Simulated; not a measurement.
Entries from a set of simulations; values are calculated unless marked as measured.

```xyz
12
Lattice="6.758 0.000 0.000 0.000 3.669 0.000 0.000 0.000 9.002" Properties=species:S:1:pos:R:3 pbc="T T T" subject="ZrAs2 (Pnma): phonons and vibrational spectra" method="DFT PBEsol, scalar-relativistic, plane waves, PAW" program="unnamed code" settings_of_one_run="cutoff 420 eV, 4×8×4 k-mesh, Methfessel-Paxton occupations, smearing width 0.15 eV" cost="1 run, 14 s in all on 1 × NVIDIA GB200 with 16 threads of Arm Neoverse V2, shared host (the runs of this entry)" notes="With no gap, or one that is small against the smearing, the frequencies hang on the k mesh and the smearing, most of all near Kohn anomalies. These are harmonic frequencies at zero temperature: anharmonic shifts, linewidths and thermal expansion are left out." space_group_within_0p01_a="Pnma" volume_per_atom="18.6 Å³" electronic_character="no gap on this mesh" highest_optical_mode_at_the_zone_centre_no_lo_to_term="271 cm⁻¹" lowest_optical_zone_centre_mode="85.6 cm⁻¹" imaginary_modes_at_gamma_the_only_wavevector_solved="none"
Zr    5.212    2.752    7.539
Zr    1.546    0.917    1.463
Zr    4.925    0.917    3.038
Zr    1.833    2.752    5.964
As    6.203    2.752    1.316
As    0.555    0.917    7.686
As    3.934    0.917    5.817
As    2.824    2.752    3.185
As    5.942    2.752    4.883
As    0.816    0.917    4.119
As    4.195    0.917    0.382
As    2.563    2.752    8.620
```

[Logs are printed without paths, hosts, clocks, repeated set-up lines and the standing remarks that a program may print on its own settings, such as how far it seeks lower states.]

[Hosts, paths, dates, database ids (printed as entryN), source tags and the programs' standing remarks are cut or masked in the printed files.]
